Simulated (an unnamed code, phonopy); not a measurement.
## RbBr: B_T against temperature, fitted and tested on a withheld row

The database entry behind the starting cell differs from later determinations by our own check (about 0.5 % short), so it need not match the best structure at ambient conditions.

System: RbBr, 1 Rb and 1 Br in the cell, space group Fm-3m. Cell as run: a = 4.715, b = 4.715, c = 4.715 Å, angles 60.0, 60.0, 60.0°, 2 atoms. From the study “Quasi-harmonic thermodynamics of RbBr (Fm-3m)”.

Method: DFT LDA, scalar-relativistic, plane waves, PAW (unnamed code).

Phonopy-qha, vinet fit of F(V) at each temperature.

Results; the value marked ? is withheld:

```
temperature (K)  B_T (GPa)
             75      17.56
            100      17.31
            125      17.04
            150      16.77
            175      16.49
            200      16.21
            225      15.93
            250      15.65
            275      15.36
            300      15.06
            325          ?
            350      14.47
            375      14.16
            400      13.86
            425      13.55
            450      13.23
            475      12.91
```

Choose a law, fit it, and give the withheld B_T (temperature = 325 K).

**Law.** Once most modes are excited, both the growth of the volume and the vibrations' own part of the curvature go almost in proportion to T, so B_T is close to a straight line. Only rows from 300 K up are used. In symbols, B_T = c0 + c1 τ, τ = T/100 K, with B_T in GPa.

**Fit.** Least squares on 7 rows: the means are 3.96429 for τ and 13.8914 for the value; the sums about the means are Sxx = 2.17857 and Sxy = -2.67714. So c1 = Sxy/Sxx = -1.2289 and c0 = 13.8914 − c1 × 3.96429 = 18.763.

```
temperature (K)     τ  computed     fit  computed − fit
            300     3     15.06  15.076          -0.016
            350   3.5     14.47  14.462           0.008
            375  3.75     14.16  14.155           0.005
            400     4     13.86  13.847           0.013
            425  4.25     13.55  13.540           0.010
            450   4.5     13.23  13.233          -0.003
            475  4.75     12.91  12.926          -0.016
```

The modulus falls by 1.23 GPa for each 100 K, 8.2 % of its value at 300 K.

**Prediction.** At temperature = 325 K, τ = 3.25, so the law predicts 14.769 GPa. The computed value is 14.77 GPa, within one unit of its last digit of the prediction. The row lies between fitted rows, so this is an interpolation. The miss is of the size of the rounding of the printed values.

Measured cost of this study's runs, whether or not they are used above (unnamed code, LDA, RbBr, 2 atoms), on shared hosts:

| run | k-mesh | cutoff | q-mesh | hardware | wall time |
| --- | --- | --- | --- | --- | --- |
| SCF | 4×4×4 | 420 eV | – | 4 threads of Arm Neoverse V2 | 0.31 s |
| cell relaxation | 6×6×6 | 420 eV | – | 4 threads of Arm Neoverse V2 | 1.8 s |
| cell relaxation | 8×8×8 | 420 eV | – | 4 threads of Arm Neoverse V1 | 2.2 s |
| cell relaxation | 8×8×8 | 550 eV | – | 4 threads of Arm Neoverse V1 | 1.6 s |
| DFPT phonons and thermal expansion | 8×8×8 | 550 eV | 4×4×4 | 4 threads of Arm Neoverse V1 | 17 min |
| DFPT phonons and thermal expansion | 12×12×12 | 487.2 eV | 4×4×4 | 4 threads of Arm Neoverse V1 | 39 min |
| DFPT phonons and thermal expansion | 8×8×8 | 487.2 eV | 4×4×4 | 4 threads of Arm Neoverse V1 | 12 min |

[Logs are printed without paths, hosts, clocks, repeated set-up lines and the standing remarks that a program may print on its own settings, such as how far it seeks lower states.]

[Hosts, paths, dates, database ids (printed as entryN), source tags and the programs' standing remarks are cut or masked in the printed files.]

[A step with changed settings may run another functional than the one named; its input shows which.]

[Pressures of single members of a volume series are the stress at the run's cutoff; with an incomplete basis they can lie off −dE/dV of the same runs, and they are not shown converged.]
